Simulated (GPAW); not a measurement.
# Near-edge structure at the Cu K edge of CuI (P4/nmm)

What does one-electron theory with a core hole give for the Cu K edge of CuI (P4/nmm)?

Method: X-ray absorption from dipole matrix elements to empty bands, plane-wave PAW LDA, in GPAW 26.7.0.

This is a report of a sequence of runs, with most program output left out.

### 1. Starting point

The structure is tetragonal, space group P4/nmm (No. 129). The conventional cell has a = 4.090 Å, b = 4.090 Å, c = 6.551 Å, α = 90.00°, β = 90.00°, γ = 90.00°. Nearest to I lie 4 Cu at 2.65 Å. Nearest to Cu lie 4 I at 2.65 Å and 4 Cu at 2.89 Å. Farther neighbours and most contacts between anions are not listed.

Coordinates:

```
I Cu
1.0
     4.09020    0.00000    0.00000
     0.00000    4.09020    0.00000
     0.00000    0.00000    6.55146
I Cu
2 2
Direct
  0.00000 0.50000 0.74303
  0.50000 0.00000 0.25697
  0.00000 0.00000 0.00000
  0.50000 0.50000 0.00000
```

### 2. Ground state of the crystal

The ground state comes first: it tells whether the system has a gap, which decides how the excited electron is treated.

Contents of scf.py:

```python
import numpy as np
from ase import Atoms
from ase.parallel import parprint, paropen
from gpaw import GPAW, PW, FermiDirac, Mixer, MixerDif, setup_paths
from gpaw.test import gen
setup_paths.insert(0, '.')
gen('Cu', name='nch1s', xcname='LDA', corehole=(1, 0, 0), write_xml=True)
from gpaw.mpi import world
world.barrier()

atoms = Atoms('I2Cu2',
    cell=[[4.09019619, 0, 0],
     [0, 4.09019619, 0],
     [0, 0, 6.55145804]],
    scaled_positions=[[0, 0.5, 0.74303436],
     [0.5, 0, 0.25696564],
     [0, 0, 0],
     [0.5, 0.5, 0]],
    pbc=True)
atoms.calc = calc = GPAW(legacy_gpaw=True, mode=PW(430), xc='LDA', setups={2: 'nch1s'},
    kpts={'size': (6, 6, 4), 'gamma': True}, occupations=FermiDirac(0.05),
    charge=0, mixer=Mixer(0.1, 5, 50), maxiter=150,
    convergence={'density': 0.0001}, txt='scf.txt')
energy = atoms.get_potential_energy() + calc.get_reference_energy()
ef = calc.get_fermi_level()
out = dict(energy=energy, fermi=ef, forces=atoms.get_forces().tolist())
parprint(f'all-electron energy {energy:.4f} eV, Fermi level {ef:.4f} eV')
ev = np.array([[calc.get_eigenvalues(k, s) for k in range(len(calc.get_ibz_k_points()))] for s in range(calc.get_number_of_spins())])
out['homo'], out['lumo'], out['counts'] = ev[ev < ef].max(), ev[ev > ef].min(), sorted(set((ev < ef).sum((0, 2)).tolist()))
out['filled'] = (ev[:, 0] < ef).sum(1).tolist()
import json
with paropen('out.json', 'w') as f:
    json.dump(out, f)
```

Run with:

```sh
> OMP_NUM_THREADS=1 mpirun -n 4 gpaw python scf.py
```

Elapsed: 11 s, on 4 MPI ranks of Arm Neoverse V2, shared host; peak memory 0.19 GiB.

The mesh shows a gap of 1.41 eV, so the hole is first treated in a charged cell, without the excited electron.

### 3. Spectrum without a core hole, Cu atom 3

Without a hole the spectrum is the empty density of states of the right symmetry on the absorber, weighted by matrix elements. It needs only the small cell and serves as the baseline. The data set with a hole of occupation 0 only carries the core orbital.

The absorber has 4 I at 2.65 Å (distorted tetrahedral, site symmetry -4m2).

Contents of xas.py:

```python
import numpy as np
from ase import Atoms
from ase.parallel import parprint, paropen
from gpaw import GPAW, PW, FermiDirac, Mixer, MixerDif, setup_paths
from gpaw.test import gen
setup_paths.insert(0, '.')
gen('Cu', name='nch1s', xcname='LDA', corehole=(1, 0, 0), write_xml=True)
from gpaw.mpi import world
world.barrier()

atoms = Atoms('I2Cu2',
    cell=[[4.09019619, 0, 0],
     [0, 4.09019619, 0],
     [0, 0, 6.55145804]],
    scaled_positions=[[0, 0.5, 0.74303436],
     [0.5, 0, 0.25696564],
     [0, 0, 0],
     [0.5, 0.5, 0]],
    pbc=True)
atoms.calc = calc = GPAW(legacy_gpaw=True, mode=PW(430), xc='LDA', setups={2: 'nch1s'},
    kpts={'size': (6, 6, 4), 'gamma': True}, occupations=FermiDirac(0.02),
    charge=0, mixer=Mixer(0.1, 5, 50), maxiter=150,
    convergence={'density': 0.0001}, txt='scf.txt')
energy = atoms.get_potential_energy() + calc.get_reference_energy()
ef = calc.get_fermi_level()
out = dict(energy=energy, fermi=ef, forces=atoms.get_forces().tolist())
parprint(f'all-electron energy {energy:.4f} eV, Fermi level {ef:.4f} eV')
ev = np.array([[calc.get_eigenvalues(k, s) for k in range(len(calc.get_ibz_k_points()))] for s in range(calc.get_number_of_spins())])
out['homo'], out['lumo'], out['counts'] = ev[ev < ef].max(), ev[ev > ef].min(), sorted(set((ev < ef).sum((0, 2)).tolist()))
out['filled'] = (ev[:, 0] < ef).sum(1).tolist()

from ase.units import Ha
from gpaw.xas import dipole_matrix_elements
nb = int(calc.get_number_of_electrons() / 2) + 68
top, nb = nb, nb + 8 + nb // 12
nscf = calc.fixed_density(kpts={'size': (3, 3, 2), 'gamma': True}, nbands=nb,
    convergence={'bands': top, 'eigenstates': 1e-5}, maxiter=60, txt='nscf.txt')
cell = atoms.cell.array
ops = [cell.T @ U.T @ np.linalg.inv(cell.T) for U in nscf.wfs.kd.symmetry.op_scc]
filled = [18]  # bands filled in the ground state, by spin
E = np.arange(-25, 34, 0.1)
fwhm = np.interp(E, [4, 25], [1.55, 3.5])
Y, X, zero, highest = 0, 0, 1e9, 1e9
for spin in range(nscf.get_number_of_spins()):
    wfs = nscf.wfs
    A = dipole_matrix_elements(wfs.setups[2])
    eps = np.zeros((wfs.kd.nibzkpts, nb))
    d = np.zeros((3, A.shape[1], wfs.kd.nibzkpts, nb), complex)
    for kpt in wfs.kpt_u:
        if kpt.s == spin and 2 in kpt.P_ani:
            eps[kpt.k] = kpt.eps_n * Ha
            d[:, :, kpt.k] = (kpt.weight * wfs.nspins / 2) ** 0.5 * np.inner(A, kpt.P_ani[2])
    world.sum(eps)
    world.sum(d)
    T = np.einsum('amkn,bmkn->abkn', d, d.conj()).real
    T = sum(np.einsum('ai,ijkn,bj->abkn', R, T, R) for R in ops) / len(ops)
    empty = np.ones_like(eps, bool) & (np.arange(nb) >= filled[spin])
    zero, highest = min(zero, eps[empty].min()), min(highest, eps[:, top - 1].min())
    lines = [(eps, T, empty)] if spin == 0 else lines + [(eps, T, empty)]
for eps, T, empty in lines:
    f = np.einsum('aakn->akn', T).reshape(3, -1)
    x = eps.ravel() - zero
    w = np.interp(x, E, fwhm) / 2.35482
    g = np.exp(-0.5 * ((E[:, None] - x) / w) ** 2) / (w * (2 * np.pi) ** 0.5)
    Y = Y + (f * empty.ravel()) @ g.T
    X = X + (f * ~empty.ravel()) @ g.T
out.update(E=E.round(2).tolist(), xas=Y.tolist(), xes=X.tolist(), zero=zero, valid=highest - zero, nk=len(eps), nb=nb)
for i in range(0, len(E), 10):
    parprint(f'{E[i]:7.2f}', *(f'{v:10.3e}' for v in Y[:, i]))
import json
with paropen('out.json', 'w') as f:
    json.dump(out, f)
```

Run with:

```sh
> OMP_NUM_THREADS=1 mpirun -n 4 gpaw python xas.py
```

Wall time 15 s (4 MPI ranks); peak memory 0.21 GiB.

The Cu K spectrum, Cu atom 3, no core hole (energy from the lowest empty level; intensity scaled to a mean of 1 over the first 20 eV; polarised curves are means over the symmetry-equivalent atoms):

| E (eV) | isotropic | ε ⊥ c | ε ∥ c |
| --- | --- | --- | --- |
| -2.0 | 0.00 | 0.00 | 0.00 |
| -1.0 | 0.00 | 0.00 | 0.00 |
| 0.0 | 0.02 | 0.02 | 0.01 |
| 1.0 | 0.17 | 0.19 | 0.13 |
| 2.0 | 0.55 | 0.60 | 0.47 |
| 3.0 | 0.80 | 0.77 | 0.87 |
| 4.0 | 1.20 | 1.24 | 1.14 |
| 5.0 | 1.11 | 1.21 | 0.92 |
| 6.0 | 1.08 | 1.06 | 1.11 |
| 7.0 | 1.46 | 1.16 | 2.06 |
| 8.0 | 1.36 | 1.19 | 1.71 |
| 9.0 | 1.06 | 1.08 | 1.02 |
| 10.0 | 0.89 | 0.94 | 0.80 |
| 11.0 | 0.90 | 0.97 | 0.75 |
| 12.0 | 1.17 | 1.34 | 0.83 |
| 13.0 | 1.38 | 1.57 | 0.98 |
| 14.0 | 1.42 | 1.46 | 1.32 |
| 15.0 | 1.33 | 1.28 | 1.42 |
| 16.0 | 1.10 | 1.06 | 1.19 |
| 17.0 | 0.92 | 0.87 | 1.01 |
| 18.0 | 0.80 | 0.76 | 0.88 |
| 19.0 | 0.76 | 0.72 | 0.84 |
| 20.0 | 0.85 | 0.82 | 0.92 |
| 21.0 | 0.99 | 1.01 | 0.96 |
| 22.0 | 1.06 | 1.12 | 0.92 |
| 23.0 | 1.01 | 1.06 | 0.89 |
| 24.0 | 0.96 | 0.97 | 0.94 |
| 25.0 | 0.96 | 0.92 | 1.05 |
| 26.0 | 0.95 | 0.86 | 1.12 |
| 27.0 | 0.90 | 0.79 | 1.11 |
| 28.0 | 0.86 | 0.77 | 1.03 |
| 29.0 | 0.87 | 0.84 | 0.92 |
| 30.0 | 0.94 | 1.00 | 0.81 |
| 31.0 | 1.08 | 1.24 | 0.77 |
| 32.0 | 1.20 | 1.40 | 0.82 |

Main maxima below 30 eV (height): 4.4 eV (1.27), 7.4 eV (1.50), 14.0 eV (1.42) and 22.0 eV (1.06). A K edge sees empty p states on the absorber.

The same matrix elements for filled bands give the Cu K emission of Cu atom 3 (ground-state approximation; energy from the lowest empty level, largest value 1):

| E (eV) | emission |
| --- | --- |
| -24.00 | 0.00 |
| -23.25 | 0.00 |
| -22.50 | 0.00 |
| -21.75 | 0.00 |
| -21.00 | 0.00 |
| -20.25 | 0.00 |
| -19.50 | 0.00 |
| -18.75 | 0.00 |
| -18.00 | 0.00 |
| -17.25 | 0.00 |
| -16.50 | 0.00 |
| -15.75 | 0.05 |
| -15.00 | 0.14 |
| -14.25 | 0.13 |
| -13.50 | 0.03 |
| -12.75 | 0.00 |
| -12.00 | 0.00 |
| -11.25 | 0.00 |
| -10.50 | 0.00 |
| -9.75 | 0.00 |
| -9.00 | 0.00 |
| -8.25 | 0.01 |
| -7.50 | 0.09 |
| -6.75 | 0.35 |
| -6.00 | 0.72 |
| -5.25 | 0.99 |
| -4.50 | 0.78 |
| -3.75 | 0.46 |
| -3.00 | 0.50 |
| -2.25 | 0.49 |
| -1.50 | 0.22 |
| -0.75 | 0.04 |
| 0.00 | 0.00 |
| 0.75 | 0.00 |
| 1.50 | 0.00 |
| 2.25 | 0.00 |
| 3.00 | 0.00 |

Emission maxima: -14.6 eV (0.16), -5.2 eV (1.00) and -2.6 eV (0.53).

### 4. Reference energy of the supercell

The photon energy needs a difference of total energies, so the cell and mesh of the coming hole run are first run without a hole.

Changes to scf.py since step 2:

```diff
@@ -10,13 +10,25 @@
 
-atoms = Atoms('I2Cu2',
-    cell=[[4.09019619, 0, 0],
-     [0, 4.09019619, 0],
-     [0, 0, 6.55145804]],
-    scaled_positions=[[0, 0.5, 0.74303436],
-     [0.5, 0, 0.25696564],
+atoms = Atoms('I8Cu8',
+    cell=[[0, 8.18039238, 0],
+     [-8.18039238, 0, 0],
+     [4.09019619, 4.09019619, 6.55145804]],
+    scaled_positions=[[0.87848282, 0.37151718, 0.74303436],
+     [0.87848282, 0.87151718, 0.74303436],
+     [0.37848282, 0.37151718, 0.74303436],
+     [0.37848282, 0.87151718, 0.74303436],
+     [0.87151718, 0.87848282, 0.25696564],
+     [0.87151718, 0.37848282, 0.25696564],
+     [0.37151718, 0.87848282, 0.25696564],
+     [0.37151718, 0.37848282, 0.25696564],
      [0, 0, 0],
-     [0.5, 0.5, 0]],
+     [0, 0.5, 0],
+     [0.5, 0, 0],
+     [0.5, 0.5, 0],
+     [0.25, 0.75, 0],
+     [0.25, 0.25, 0],
+     [0.75, 0.75, 0],
+     [0.75, 0.25, 0]],
     pbc=True)
-atoms.calc = calc = GPAW(legacy_gpaw=True, mode=PW(430), xc='LDA', setups={2: 'nch1s'},
-    kpts={'size': (6, 6, 4), 'gamma': True}, occupations=FermiDirac(0.05),
+atoms.calc = calc = GPAW(legacy_gpaw=True, mode=PW(430), xc='LDA', setups={8: 'nch1s'},
+    kpts={'size': (2, 2, 2), 'gamma': True}, occupations=FermiDirac(0.02),
     charge=0, mixer=Mixer(0.1, 5, 50), maxiter=150,
```

Run with:

```sh
> OMP_NUM_THREADS=1 mpirun -n 4 gpaw python scf.py
```

Run time: 45 s. Hardware: 4 MPI ranks; peak memory 0.37 GiB.

Reference energy: -1906730.401 eV with the cores included.

### 5. Spectrum with FCH, Cu atom 3

The holes are 8.2 Å apart. In GPAW the data set carries the hole's charge, so charge=0 means a charged cell and charge=-1 a neutral one. The excited electron is left out and a uniform background balances the charge. After the field has converged, empty bands are computed with the density fixed and the dipole matrix elements are summed.

Changes to xas.py since step 3:

```diff
@@ -6,3 +6,3 @@
 setup_paths.insert(0, '.')
-gen('Cu', name='nch1s', xcname='LDA', corehole=(1, 0, 0), write_xml=True)
+gen('Cu', name='fch1s', xcname='LDA', corehole=(1, 0, 1), write_xml=True)
 from gpaw.mpi import world
@@ -10,13 +10,25 @@
 
-atoms = Atoms('I2Cu2',
-    cell=[[4.09019619, 0, 0],
-     [0, 4.09019619, 0],
-     [0, 0, 6.55145804]],
-    scaled_positions=[[0, 0.5, 0.74303436],
-     [0.5, 0, 0.25696564],
+atoms = Atoms('I8Cu8',
+    cell=[[0, 8.18039238, 0],
+     [-8.18039238, 0, 0],
+     [4.09019619, 4.09019619, 6.55145804]],
+    scaled_positions=[[0.87848282, 0.37151718, 0.74303436],
+     [0.87848282, 0.87151718, 0.74303436],
+     [0.37848282, 0.37151718, 0.74303436],
+     [0.37848282, 0.87151718, 0.74303436],
+     [0.87151718, 0.87848282, 0.25696564],
+     [0.87151718, 0.37848282, 0.25696564],
+     [0.37151718, 0.87848282, 0.25696564],
+     [0.37151718, 0.37848282, 0.25696564],
      [0, 0, 0],
-     [0.5, 0.5, 0]],
+     [0, 0.5, 0],
+     [0.5, 0, 0],
+     [0.5, 0.5, 0],
+     [0.25, 0.75, 0],
+     [0.25, 0.25, 0],
+     [0.75, 0.75, 0],
+     [0.75, 0.25, 0]],
     pbc=True)
-atoms.calc = calc = GPAW(legacy_gpaw=True, mode=PW(430), xc='LDA', setups={2: 'nch1s'},
-    kpts={'size': (6, 6, 4), 'gamma': True}, occupations=FermiDirac(0.02),
+atoms.calc = calc = GPAW(legacy_gpaw=True, mode=PW(430), xc='LDA', setups={8: 'fch1s'},
+    kpts={'size': (2, 2, 2), 'gamma': True}, occupations=FermiDirac(0.02),
     charge=0, mixer=Mixer(0.1, 5, 50), maxiter=150,
@@ -33,5 +45,5 @@
 from gpaw.xas import dipole_matrix_elements
-nb = int(calc.get_number_of_electrons() / 2) + 68
+nb = int(calc.get_number_of_electrons() / 2) + 263
 top, nb = nb, nb + 8 + nb // 12
-nscf = calc.fixed_density(kpts={'size': (3, 3, 2), 'gamma': True}, nbands=nb,
+nscf = calc.fixed_density(kpts={'size': (2, 2, 2), 'gamma': True}, nbands=nb,
     convergence={'bands': top, 'eigenstates': 1e-5}, maxiter=60, txt='nscf.txt')
@@ -39,4 +51,4 @@
 ops = [cell.T @ U.T @ np.linalg.inv(cell.T) for U in nscf.wfs.kd.symmetry.op_scc]
-filled = [18]  # bands filled in the ground state, by spin
-E = np.arange(-25, 34, 0.1)
+filled = [72]  # bands filled in the ground state, by spin
+E = np.arange(-6, 34, 0.1)
 fwhm = np.interp(E, [4, 25], [1.55, 3.5])
@@ -45,3 +57,3 @@
     wfs = nscf.wfs
-    A = dipole_matrix_elements(wfs.setups[2])
+    A = dipole_matrix_elements(wfs.setups[8])
     eps = np.zeros((wfs.kd.nibzkpts, nb))
@@ -49,5 +61,5 @@
     for kpt in wfs.kpt_u:
-        if kpt.s == spin and 2 in kpt.P_ani:
+        if kpt.s == spin and 8 in kpt.P_ani:
             eps[kpt.k] = kpt.eps_n * Ha
-            d[:, :, kpt.k] = (kpt.weight * wfs.nspins / 2) ** 0.5 * np.inner(A, kpt.P_ani[2])
+            d[:, :, kpt.k] = (kpt.weight * wfs.nspins / 2) ** 0.5 * np.inner(A, kpt.P_ani[8])
     world.sum(eps)
```

Run with:

```sh
> OMP_NUM_THREADS=1 mpirun -n 4 gpaw python xas.py
```

Wall time 2.9 min (4 MPI ranks); peak memory 0.64 GiB; 12 min of CPU time.

The Cu K spectrum, Cu atom 3, full core hole (charged cell) (energy from the lowest empty level; intensity scaled to a mean of 1 over the first 20 eV; polarised curves are means over the symmetry-equivalent atoms):

| E (eV) | isotropic | ε ⊥ c | ε ∥ c |
| --- | --- | --- | --- |
| -2.0 | 0.00 | 0.00 | 0.00 |
| -1.0 | 0.00 | 0.00 | 0.00 |
| 0.0 | 0.04 | 0.05 | 0.03 |
| 1.0 | 0.26 | 0.32 | 0.14 |
| 2.0 | 0.83 | 0.94 | 0.62 |
| 3.0 | 1.35 | 1.40 | 1.26 |
| 4.0 | 1.70 | 1.62 | 1.87 |
| 5.0 | 1.62 | 1.38 | 2.10 |
| 6.0 | 1.03 | 0.94 | 1.21 |
| 7.0 | 0.72 | 0.77 | 0.62 |
| 8.0 | 0.94 | 0.93 | 0.97 |
| 9.0 | 1.30 | 1.24 | 1.43 |
| 10.0 | 1.45 | 1.47 | 1.42 |
| 11.0 | 1.31 | 1.56 | 0.83 |
| 12.0 | 0.88 | 1.11 | 0.41 |
| 13.0 | 0.57 | 0.58 | 0.56 |
| 14.0 | 0.83 | 0.67 | 1.16 |
| 15.0 | 1.26 | 1.09 | 1.58 |
| 16.0 | 1.26 | 1.30 | 1.18 |
| 17.0 | 0.94 | 1.11 | 0.60 |
| 18.0 | 0.65 | 0.75 | 0.43 |
| 19.0 | 0.59 | 0.57 | 0.62 |
| 20.0 | 0.75 | 0.64 | 0.97 |
| 21.0 | 0.94 | 0.79 | 1.24 |
| 22.0 | 0.98 | 0.86 | 1.21 |
| 23.0 | 0.89 | 0.88 | 0.93 |
| 24.0 | 0.81 | 0.90 | 0.64 |
| 25.0 | 0.79 | 0.92 | 0.52 |
| 26.0 | 0.81 | 0.90 | 0.63 |
| 27.0 | 0.87 | 0.85 | 0.90 |
| 28.0 | 0.94 | 0.82 | 1.17 |
| 29.0 | 0.94 | 0.81 | 1.21 |
| 30.0 | 0.90 | 0.83 | 1.03 |
| 31.0 | 0.90 | 0.93 | 0.82 |
| 32.0 | 0.97 | 1.08 | 0.75 |

Main maxima below 30 eV (height): 4.4 eV (1.77), 10.0 eV (1.45), 15.4 eV (1.32), 21.8 eV (0.99) and 28.6 eV (0.95). 

The hole costs E(hole) − E(ground) = 8986.93 eV, and the lowest empty level of the hole cell on the spectrum's mesh lies at 5.11 eV, which puts the zero at 8992.04 eV. One term is added: -29.79 eV, since the hole is spin-paired here and a spin-polarised one costs that much less in the free atom (computed apart). The photon energy is then 8962.25 eV. The tabulated edge of the element is 8979 eV. The functional and the charged cell's background leave an error in such absolute values: in the free atom LDA prices this hole 18.3 eV below PBE (computed apart), and PBE is itself good to a few eV.

### 6. Excitation energy, Cu atom 3

With the excited electron kept in the cell the system stays neutral, and the energy difference is an excitation energy by itself. In a small cell that electron takes up a good share of the lowest empty band, or all of one, which shifts the value from the true onset.

Changed against the first core-hole run: core hole to XCH, with the smearing that suits a partly filled band.

Changes to scf.py since step 4:

```diff
@@ -6,3 +6,3 @@
 setup_paths.insert(0, '.')
-gen('Cu', name='nch1s', xcname='LDA', corehole=(1, 0, 0), write_xml=True)
+gen('Cu', name='fch1s', xcname='LDA', corehole=(1, 0, 1), write_xml=True)
 from gpaw.mpi import world
@@ -31,5 +31,5 @@
     pbc=True)
-atoms.calc = calc = GPAW(legacy_gpaw=True, mode=PW(430), xc='LDA', setups={8: 'nch1s'},
-    kpts={'size': (2, 2, 2), 'gamma': True}, occupations=FermiDirac(0.02),
-    charge=0, mixer=Mixer(0.1, 5, 50), maxiter=150,
+atoms.calc = calc = GPAW(legacy_gpaw=True, mode=PW(430), xc='LDA', setups={8: 'fch1s'},
+    kpts={'size': (2, 2, 2), 'gamma': True}, occupations=FermiDirac(0.04),
+    charge=-1, mixer=Mixer(0.1, 5, 50), maxiter=150,
     convergence={'density': 0.0001}, txt='scf.txt')
```

Run with:

```sh
> OMP_NUM_THREADS=1 mpirun -n 4 gpaw python scf.py
```

It took 32 s on 4 MPI ranks; peak memory 0.37 GiB; 2.1 min of CPU time.

The total-energy difference is 8992.67 eV. With the free-atom term of -29.79 eV for this edge, the photon energy is 8962.88 eV.

### 7. Supercell without a hole, the energy reference

The cell and mesh change for the next run, so it gets a reference energy of its own.

Contents of scf.py:

```python
import numpy as np
from ase import Atoms
from ase.parallel import parprint, paropen
from gpaw import GPAW, PW, FermiDirac, Mixer, MixerDif, setup_paths
from gpaw.test import gen
setup_paths.insert(0, '.')
gen('Cu', name='nch1s', xcname='LDA', corehole=(1, 0, 0), write_xml=True)
from gpaw.mpi import world
world.barrier()

atoms = Atoms('I4Cu4',
    cell=[[-4.09019619, 4.09019619, 0],
     [-4.09019619, -4.09019619, 0],
     [4.09019619, 0, 6.55145804]],
    scaled_positions=[[0.62151718, 0.12151718, 0.74303436],
     [0.12151718, 0.62151718, 0.74303436],
     [0.87848282, 0.87848282, 0.25696564],
     [0.37848282, 0.37848282, 0.25696564],
     [0, 0, 0],
     [0.5, 0.5, 0],
     [0, 0.5, 0],
     [0.5, 0, 0]],
    pbc=True)
atoms.calc = calc = GPAW(legacy_gpaw=True, mode=PW(430), xc='LDA', setups={4: 'nch1s'},
    kpts={'size': (3, 3, 3), 'gamma': True}, occupations=FermiDirac(0.02),
    charge=0, mixer=Mixer(0.1, 5, 50), maxiter=150,
    convergence={'density': 0.0001}, txt='scf.txt')
energy = atoms.get_potential_energy() + calc.get_reference_energy()
ef = calc.get_fermi_level()
out = dict(energy=energy, fermi=ef, forces=atoms.get_forces().tolist())
parprint(f'all-electron energy {energy:.4f} eV, Fermi level {ef:.4f} eV')
ev = np.array([[calc.get_eigenvalues(k, s) for k in range(len(calc.get_ibz_k_points()))] for s in range(calc.get_number_of_spins())])
out['homo'], out['lumo'], out['counts'] = ev[ev < ef].max(), ev[ev > ef].min(), sorted(set((ev < ef).sum((0, 2)).tolist()))
out['filled'] = (ev[:, 0] < ef).sum(1).tolist()
import json
with paropen('out.json', 'w') as f:
    json.dump(out, f)
```

It took 16 s on 4 MPI ranks; peak memory 0.23 GiB; 62 s of CPU time.

Reference energy: -953365.311 eV with the cores included.

[end of part 1 of 2]

[Logs are printed without paths, hosts, clocks, repeated set-up lines and the standing remarks that a program may print on its own settings, such as how far it seeks lower states.]

[Hosts, paths, dates, database ids (printed as entryN), source tags and the programs' standing remarks are cut or masked in the printed files.]

[Lists of maxima count a maximum above −3 eV only where it reaches 4 % of the highest in the window and stands out from its surroundings by 2 % of it (1.5 % where it reaches 55 %); shoulders and weaker maxima are passed over, and of the rest the first, up to two pre-edge ones and the few strongest are named.]
